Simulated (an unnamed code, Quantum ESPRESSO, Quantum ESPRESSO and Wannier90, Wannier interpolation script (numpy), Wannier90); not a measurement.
# LiAg: spin Hall conductivity from Wannier functions

Wanted: a Wannier model of LiAg with spin–orbit coupling and its spin Hall conductivity.

Calculated with Quantum ESPRESSO and Wannier90; PBE, plane waves, spinors with spin–orbit coupling; Wannier interpolation.

**1. The structure**

The structure is tetragonal, space group I4_1/amd (No. 141). The conventional cell has a = 4.656 Å, b = 4.656 Å, c = 6.053 Å, α = 90.00°, β = 90.00°, γ = 90.00°. Li has 4 Li at 2.78 Å and 6 Ag at 2.78 to 3.03 Å nearest. Nearest to Ag lie 4 Ag at 2.78 Å and 6 Li at 2.78 to 3.03 Å. Farther neighbours are not listed.

The cell is taken from the Materials Project. The cell comes from a database of computed structures and need not be a phase that has been made.

**2. The state with spin–orbit coupling**

Without spin–orbit coupling the spin Hall conductivity of a non-magnetic crystal vanishes, so the run uses two-component states. It also sets the energy scale for the windows of the Wannier step.

scf.in

```
&control
  calculation = 'scf', prefix = 'w', outdir = './tmp', pseudo_dir = './pseudo'
/
&system
  ibrav = 0, nat = 4, ntyp = 2
  ecutwfc = 74
  occupations = 'smearing', smearing = 'fd', degauss = 0.003675
  nbnd = 75
  noncolin = .true., lspinorb = .true.
/
&electrons
  conv_thr = 1e-09, mixing_beta = 0.2, mixing_mode = 'plain', electron_maxstep = 100
/
CELL_PARAMETERS angstrom
 -2.32813680 2.32813680 3.02660183
 2.32813680 -2.32813680 3.02660183
 2.32813680 2.32813680 -3.02660183
ATOMIC_SPECIES
 Li 1.0 Li.upf
 Ag 1.0 Ag.upf
ATOMIC_POSITIONS crystal
 Li 0.25000000 0.75000000 0.50000000
 Li 0.50000000 0.50000000 0.00000000
 Ag 0.75000000 0.25000000 0.50000000
 Ag 0.00000000 0.00000000 0.00000000
K_POINTS automatic
 5 5 5 0 0 0
```

Started as:

```sh
OMP_NUM_THREADS=1 mpirun -n 4 pw.x -nk 4 -in scf.in > scf.out
```

The log of the run:

```text
[excerpt: banner, timings and solver notes left out]
Program PWSCF v.7.5 starts
     bravais-lattice index     =            0
     lattice parameter (alat)  =       8.4513  a.u.
     unit-cell volume          =     442.8217 (a.u.)^3
     number of atoms/cell      =            4
     number of atomic types    =            2
     number of electrons       =        44.00
     number of Kohn-Sham states=           75
     kinetic-energy cutoff     =      74.0000  Ry
     charge density cutoff     =     296.0000  Ry
     scf convergence threshold =      1.0E-09
     mixing beta               =       0.2000
     number of iterations used =            8  plain     mixing
     Exchange-correlation= PBE
                           (   1   4   3   4   0   0   0)
     Non magnetic calculation with spin-orbit
     celldm(1)=   8.451273  celldm(2)=   0.000000  celldm(3)=   0.000000
     celldm(4)=   0.000000  celldm(5)=   0.000000  celldm(6)=   0.000000
     crystal axes: (cart. coord. in units of alat)
               a(1) = (  -0.520577   0.520577   0.676756 )
               a(2) = (   0.520577  -0.520577   0.676756 )
               a(3) = (   0.520577   0.520577  -0.676756 )
     reciprocal axes: (cart. coord. in units 2 pi/alat)
               b(1) = (  0.000000  0.960472  0.738819 )
               b(2) = (  0.960472  0.000000  0.738819 )
               b(3) = (  0.960472  0.960472  0.000000 )
     PseudoPot. # 1 for Li read from file:
     ./pseudo/Li.upf
     Pseudo is Norm-conserving, Zval =  3.0
     Generated using ONCVPSP code by D. R. Hamann
     PseudoPot. # 2 for Ag read from file:
     ./pseudo/Ag.upf
     Pseudo is Norm-conserving + core correction, Zval = 19.0
     Generated using ONCVPSP code by D. R. Hamann
     atomic species   valence    mass     pseudopotential
     Li                3.00     1.00000     Li( 1.00)
     Ag               19.00     1.00000     Ag( 1.00)
     16 Sym. Ops., with inversion, found ( 8 have fractional translation)
   Cartesian axes
     site n.     atom                  positions (alat units)
         1        Li     tau(   1) = (   0.5205773   0.0000000   0.3383779  )
         2        Li     tau(   2) = (   0.0000000   0.0000000   0.6767559  )
         3        Ag     tau(   3) = (   0.0000000   0.5205773   0.3383779  )
         4        Ag     tau(   4) = (   0.0000000   0.0000000   0.0000000  )
     number of k points=    18  Fermi-Dirac smearing, width (Ry)=  0.0037
                       cart. coord. in units 2pi/alat
[... cut ...]
          k =-0.0000-0.0000 0.5911 (  4720 PWs)   bands (ev):
   -82.1551 -82.1551 -82.1489 -82.1489 -49.1723 -49.1723 -49.1542 -49.1542
   -44.0956 -44.0956 -44.0951 -44.0951 -44.0299 -44.0299 -44.0257 -44.0257
   -36.2439 -36.2439 -36.2332 -36.2332   4.4398   4.4398   4.7358   4.7358
     4.7752   4.7752   4.7756   4.7756   5.3385   5.3385   5.4082   5.4082
     5.4281   5.4281   5.8767   5.8767   6.1921   6.1921   6.1996   6.1996
     7.1812   7.1812   9.9384   9.9384  10.0437  10.0437  10.0942  10.0942
    14.1678  14.1678  14.1778  14.1778  19.1401  19.1401  19.3009  19.3009
    22.1141  22.1141  22.5084  22.5084  22.8715  22.8715  22.9464  22.9464
    23.0471  23.0471  23.9535  23.9535  24.1217  24.1217  24.2192  24.2192
    24.3738  24.3738  26.5798
          k = 0.0000 0.7684 0.0000 (  4750 PWs)   bands (ev):
   -82.1531 -82.1531 -82.1511 -82.1511 -49.1661 -49.1661 -49.1605 -49.1605
   -44.1046 -44.1046 -44.0785 -44.0785 -44.0447 -44.0447 -44.0187 -44.0187
   -36.2402 -36.2402 -36.2369 -36.2369   4.4348   4.4348   4.6223   4.6223
     4.7186   4.7186   4.9095   4.9095   5.3051   5.3051   5.4709   5.4709
     5.5912   5.5912   5.6734   5.6734   6.3135   6.3135   6.4864   6.4864
     7.9329   7.9329   8.4827   8.4827   9.4297   9.4297  10.1836  10.1836
    14.1685  14.1685  15.3861  15.3861  19.4747  19.4747  19.5523  19.5523
    20.1368  20.1368  20.2544  20.2544  23.2062  23.2062  23.2208  23.2208
    24.4021  24.4021  24.9884  24.9884  25.0802  25.0802  25.7808  25.7808
    26.2597  26.2597  27.0456
     the Fermi energy is     9.8434 ev
!    total energy              =    -648.89558818 Ry
     estimated scf accuracy    <          1.3E-10 Ry
     smearing contrib. (-TS)   =      -0.00042405 Ry
     internal energy E=F+TS    =    -648.89516413 Ry
     The total energy is F=E-TS. E is the sum of the following terms:
     one-electron contribution =    -389.46769571 Ry
     hartree contribution      =     205.27426386 Ry
     xc contribution           =     -99.37809847 Ry
     ewald contribution        =    -365.32363382 Ry
     convergence has been achieved in  11 iterations
     XML data file, charge density, pseudopotentials, collected wavefunctions
     Called by init_run:
     Called by electrons:
     Called by c_bands:
     Called by *egterg:
     Called by h_psi:
                                        0.00s GPU  (     205 calls)
     General routines
     Parallel routines
=------------------------------------------------------------------------------=
   JOB DONE.
=------------------------------------------------------------------------------=
=------------------------------------------------------------------------------=
   JOB DONE.
=------------------------------------------------------------------------------=
```

Wall time 67 s (4 MPI ranks of Arm Neoverse V2, shared host); 4.4 min of CPU time.

Numbers from this step:

```yaml
fermi_energy: 9.843 eV
```

The run, held to time reversal, converged; its Fermi energy lies at 9.84 eV on this program's zero.

**3. Reference path**

A path that lies mostly off the mesh serves as the test of the interpolation.

bands.in

```
&control
  calculation = 'bands', prefix = 'w', outdir = './tmp', pseudo_dir = './pseudo', verbosity = 'low'
/
&system
  ibrav = 0, nat = 4, ntyp = 2
  ecutwfc = 74
  occupations = 'smearing', smearing = 'fd', degauss = 0.003675
  nbnd = 75
  noncolin = .true., lspinorb = .true.
/
&electrons
  conv_thr = 1e-09, mixing_beta = 0.2, mixing_mode = 'plain', electron_maxstep = 100, diago_full_acc = .true.
/
CELL_PARAMETERS angstrom
 -2.32813680 2.32813680 3.02660183
 2.32813680 -2.32813680 3.02660183
 2.32813680 2.32813680 -3.02660183
ATOMIC_SPECIES
 Li 1.0 Li.upf
 Ag 1.0 Ag.upf
ATOMIC_POSITIONS crystal
 Li 0.25000000 0.75000000 0.50000000
 Li 0.50000000 0.50000000 0.00000000
 Ag 0.75000000 0.25000000 0.50000000
 Ag 0.00000000 0.00000000 0.00000000
K_POINTS crystal_b
6
 0.00000000 0.00000000 0.00000000 10
 -0.00000000 0.00000000 0.50000000 10
 0.25000000 0.25000000 0.25000000 10
 -0.00000000 0.50000000 0.00000000 10
 0.00000000 0.00000000 0.00000000 10
 0.50000000 0.50000000 -0.50000000 10
```

Started as:

```sh
OMP_NUM_THREADS=1 mpirun -n 4 pw.x -nk 4 -in bands.in > bands.out
```

The log of the run:

```text
[excerpt: banner, timings and solver notes left out]
[banner, memory and clock lines left out]
     bravais-lattice index     =            0
     lattice parameter (alat)  =       8.4513  a.u.
     unit-cell volume          =     442.8217 (a.u.)^3
     number of atoms/cell      =            4
     number of atomic types    =            2
     number of electrons       =        44.00
     number of Kohn-Sham states=           75
     kinetic-energy cutoff     =      74.0000  Ry
     charge density cutoff     =     296.0000  Ry
     Exchange-correlation= PBE
[...]
4.7615   4.7615   4.7615   4.7615   5.4471   5.4471   5.4471   5.4471
     5.6614   5.6614   5.6614   5.6614   6.2990   6.2990   6.2990   6.2990
     8.3575   8.3575   8.3575   8.3575   9.7039   9.7039   9.7039   9.7039
    14.1246  14.1246  14.1246  14.1246  20.8759  20.8759  20.8759  20.8759
    21.1016  21.1016  21.1016  21.1016  22.8786  22.8786  22.8786  22.8786
    23.0925  23.0925  23.0925  23.0925  25.4606  25.4606  25.4606  25.4606
    26.1258  26.1258  26.1258
     XML data file, pseudopotentials, collected wavefunctions
                                        0.00s GPU  (     460 calls)
                                        0.00s GPU  (     460 calls)
```

Run time: 1.7 min. Hardware: 4 MPI ranks.

**4. States on the Wannier mesh**

This interface needs every point of a uniform mesh, without symmetry, and many empty states for the outer window.

nscf.in

```
&control
  calculation = 'nscf', prefix = 'w', outdir = './tmp', pseudo_dir = './pseudo', verbosity = 'low'
/
&system
  ibrav = 0, nat = 4, ntyp = 2
  ecutwfc = 74
  occupations = 'smearing', smearing = 'fd', degauss = 0.003675
  nbnd = 126
  noncolin = .true., lspinorb = .true.
  nosym = .true., noinv = .true.
/
&electrons
  conv_thr = 1e-09, mixing_beta = 0.2, mixing_mode = 'plain', electron_maxstep = 100, diago_full_acc = .true.
/
CELL_PARAMETERS angstrom
 -2.32813680 2.32813680 3.02660183
 2.32813680 -2.32813680 3.02660183
 2.32813680 2.32813680 -3.02660183
ATOMIC_SPECIES
 Li 1.0 Li.upf
 Ag 1.0 Ag.upf
ATOMIC_POSITIONS crystal
 Li 0.25000000 0.75000000 0.50000000
 Li 0.50000000 0.50000000 0.00000000
 Ag 0.75000000 0.25000000 0.50000000
 Ag 0.00000000 0.00000000 0.00000000
K_POINTS crystal
64
 0.0000000000 0.0000000000 0.0000000000 0.01562500
 0.0000000000 0.0000000000 0.2500000000 0.01562500
 0.0000000000 0.0000000000 0.5000000000 0.01562500
 ... (the rest of the uniform mesh)
```

Started as:

```sh
OMP_NUM_THREADS=1 mpirun -n 4 pw.x -nk 4 -in nscf.in > nscf.out
```

The log of the run:

```text
[excerpt: banner, timings and solver notes left out]
[banner, memory and clock lines left out]
     bravais-lattice index     =            0
     lattice parameter (alat)  =       8.4513  a.u.
     unit-cell volume          =     442.8217 (a.u.)^3
     number of atoms/cell      =            4
     number of atomic types    =            2
     number of electrons       =        44.00
     number of Kohn-Sham states=          126
     kinetic-energy cutoff     =      74.0000  Ry
     charge density cutoff     =     296.0000  Ry
[...]
34.1217  34.1217  34.1617  34.1617  34.2096  34.2096  34.2115  34.2115
    35.4702  35.4702  35.6015  35.6015  37.1236  37.1236  37.3029  37.3029
    42.1887  42.1887  42.2379  42.2379  43.7860  43.7860  43.7917  43.7917
    44.0010  44.0010  44.0162  44.0162  44.5593  44.5593  44.5882  44.5882
    45.2110  45.2110  45.2113  45.2113  45.9715  45.9715
     the Fermi energy is    10.0111 ev
     (compare with:     9.8434 eV, computed in scf)
     XML data file, pseudopotentials, collected wavefunctions
                                        0.00s GPU  (     622 calls)
                                        0.00s GPU  (     622 calls)
```

Wall time 4.9 min (4 MPI ranks).

**5. Overlaps, projections and spin matrices**

Overlaps between neighbouring points give spreads and the position operator; the spin matrices serve the spin current.

pw2wan.in

```
&inputpp
  outdir = './tmp', prefix = 'w', seedname = 'w'
  write_mmn = .true., write_amn = .true., write_spn = .true., spn_formatted = .true.
/
```

Started as:

```sh
OMP_NUM_THREADS=1 mpirun -n 4 pw2wannier90.x -in pw2wan.in > pw2wannier90.out
```

The log of the run:

```text
[excerpt: banner, timings and solver notes left out]
[banner, memory and clock lines left out]
     Reading nscf_save data
     ./tmp/w.save/
     IMPORTANT: XC functional enforced from input :
     Exchange-correlation= PBE
                           (   1   4   3   4   0   0   0)
     Any further DFT definition will be discarded
     Please, verify this is what you really want
     Reading collected, re-writing distributed wavefunctions
      Spin CASE ( non-collinear )
  Wannier mode is: standalone
  -----------------
  *** Reading nnkp
  -----------------
[...]
0.520577    0.000000    0.338378  1  1  1    1.000000
[... cut ...]
  *** Compute  A projections
  Number of local k points =       64
  AMN calculated
  ---------------
  *** Compute  M
  ---------------
  Number of local k points =       64
  MMN calculated
  ------------------
  *** Compute  Spin
  ------------------
  Number of local k points =       64
  SPIN calculated
  *** Orbital terms are not computed
  *** SHC terms are not computed
  ----------------
  *** Write bands
  ----------------
  *** Plot info is not printed
  *** Parity info is not printed
  ------------
  *** Stop pp
  ------------
     Internal routines:
     Internal routines:
```

It took 78 s on 4 MPI ranks.

**6. Wannier90**

The subspace is chosen for smoothness across the zone with the frozen states kept; with no localisation steps the functions are the projections of the trial orbitals on that subspace.

w.win

```
num_wann = 52
num_bands = 106
exclude_bands = 1-20
dis_win_max = 44.88
dis_froz_max = 11.84
dis_num_iter = 100
dis_conv_tol = 1e-7
dis_mix_ratio = 0.8
num_iter = 0
conv_tol = 1e-6
conv_window = 4
num_print_cycles = 50
guiding_centres = true
spinors = true
spn_formatted = true
write_u_matrices = true
begin projections
f=0.250000,0.750000,0.500000:s;p
f=0.500000,0.500000,0.000000:s;p
f=0.750000,0.250000,0.500000:s;p;d
f=0.000000,0.000000,0.000000:s;p;d
end projections
begin unit_cell_cart
ang
 -2.32813680 2.32813680 3.02660183
 2.32813680 -2.32813680 3.02660183
 2.32813680 2.32813680 -3.02660183
end unit_cell_cart
begin atoms_frac
Li 0.25000000 0.75000000 0.50000000
Li 0.50000000 0.50000000 0.00000000
Ag 0.75000000 0.25000000 0.50000000
Ag 0.00000000 0.00000000 0.00000000
end atoms_frac
mp_grid = 4 4 4
begin kpoints
 0.0000000000 0.0000000000 0.0000000000
 0.0000000000 0.0000000000 0.2500000000
 0.0000000000 0.0000000000 0.5000000000
 ... (the rest of the uniform mesh)
end kpoints
```

Started as:

```sh
OMP_NUM_THREADS=1 mpirun -n 4 wannier90.x w > wannier90.out
```

The log of the run:

```text
[excerpt: banners, tables of k-points and intermediate centres left out]
                                    SYSTEM
                                    ------
                              Lattice Vectors (Ang)
                    a_1    -2.328137   2.328137   3.026602
                    a_2     2.328137  -2.328137   3.026602
                    a_3     2.328137   2.328137  -3.026602
                   Unit Cell Volume:      65.61940  (Ang^3)
                        Reciprocal-Space Vectors (Ang^-1)
                    b_1     0.000000   1.349402   1.037993
                    b_2     1.349402   0.000000   1.037993
                    b_3     1.349402   1.349402  -0.000000
 *----------------------------------------------------------------------------*
 |   Site       Fractional Coordinate          Cartesian Coordinate (Ang)     |
 +----------------------------------------------------------------------------+
 | li   1   0.25000   0.75000   0.50000   |    2.32814  -0.00000   1.51330    |
 | li   2   0.50000   0.50000  -0.00000   |    0.00000   0.00000   3.02660    |
 | ag   1   0.75000   0.25000   0.50000   |    0.00000   2.32814   1.51330    |
 | ag   2   0.00000   0.00000   0.00000   |    0.00000   0.00000   0.00000    |
 *----------------------------------------------------------------------------*
[... cut ...]
  WF centre and spread   34  ( -0.000000,  2.328137,  1.513301 )     0.68070394
  WF centre and spread   35  (  0.000000,  0.000000, -0.000000 )     1.87394221
  WF centre and spread   36  ( -0.000000,  0.000000,  0.000000 )     1.87394221
  WF centre and spread   37  (  0.000000,  0.000000, -0.000000 )     2.05009439
  WF centre and spread   38  (  0.000000,  0.000000, -0.000000 )     2.05009439
  WF centre and spread   39  (  0.000000,  0.000000,  0.109077 )     2.06690594
  WF centre and spread   40  ( -0.000000, -0.000000,  0.109077 )     2.06690594
  WF centre and spread   41  (  0.000000,  0.000000, -0.109077 )     2.06690594
  WF centre and spread   42  (  0.000000,  0.000000, -0.109077 )     2.06690594
  WF centre and spread   43  (  0.000000,  0.000000, -0.000000 )     0.67689879
  WF centre and spread   44  (  0.000000,  0.000000, -0.000000 )     0.67689879
  WF centre and spread   45  ( -0.000000, -0.000000,  0.004195 )     0.66317779
  WF centre and spread   46  (  0.000000,  0.000000,  0.004195 )     0.66317779
  WF centre and spread   47  ( -0.000000, -0.000000, -0.004195 )     0.66317779
  WF centre and spread   48  (  0.000000,  0.000000, -0.004195 )     0.66317779
  WF centre and spread   49  (  0.000000,  0.000000, -0.000000 )     0.66193576
  WF centre and spread   50  ( -0.000000,  0.000000, -0.000000 )     0.66193576
  WF centre and spread   51  (  0.000000, -0.000000, -0.000000 )     0.68070394
  WF centre and spread   52  (  0.000000, -0.000000,  0.000000 )     0.68070394
  Sum of centres and spreads ( 18.625094, 41.906462, 63.558638 )    66.96985100
         Spreads (Ang^2)       Omega I      =    39.097668387
        ================       Omega D      =     0.001976028
                               Omega OD     =    27.870206580
    Final Spread (Ang^2)       Omega Total  =    66.969850996
 Writing checkpoint file w.chk... done
 *---------------------------------------------------------------------------*
 |                               PLOTTING                                    |
 *---------------------------------------------------------------------------*
 *===========================================================================*
 *===========================================================================*
 All done: wannier90 exiting
```

Wannier90's subspace iteration was stopped at its cap, which is common practice; the check of the interpolation is the first test of the model.

Numbers from this step:

* gauge-invariant spread: 39.10 Å²
* diagonal spread: 0.001976 Å²
* off-diagonal spread: 27.87 Å²
* total spread: 66.97 Å²

(Part 1 of 2 ends here.)

[Logs and program files are shortened in this print: banners, set-up blocks, solver, clock and traceback lines can be left out without a mark of their own.]

[Logs are printed without paths, hosts, clocks, repeated set-up lines and the standing remarks that a program may print on its own settings, such as how far it seeks lower states.]

[Hosts, paths, dates, database ids (printed as entryN), source tags and the programs' standing remarks are cut or masked in the printed files.]

[Where a cell is said to come from a database of computed structures, the database is the Materials Project.]

[Lattice constants of own cells that a recipe calls measured were typed without a cited source.]
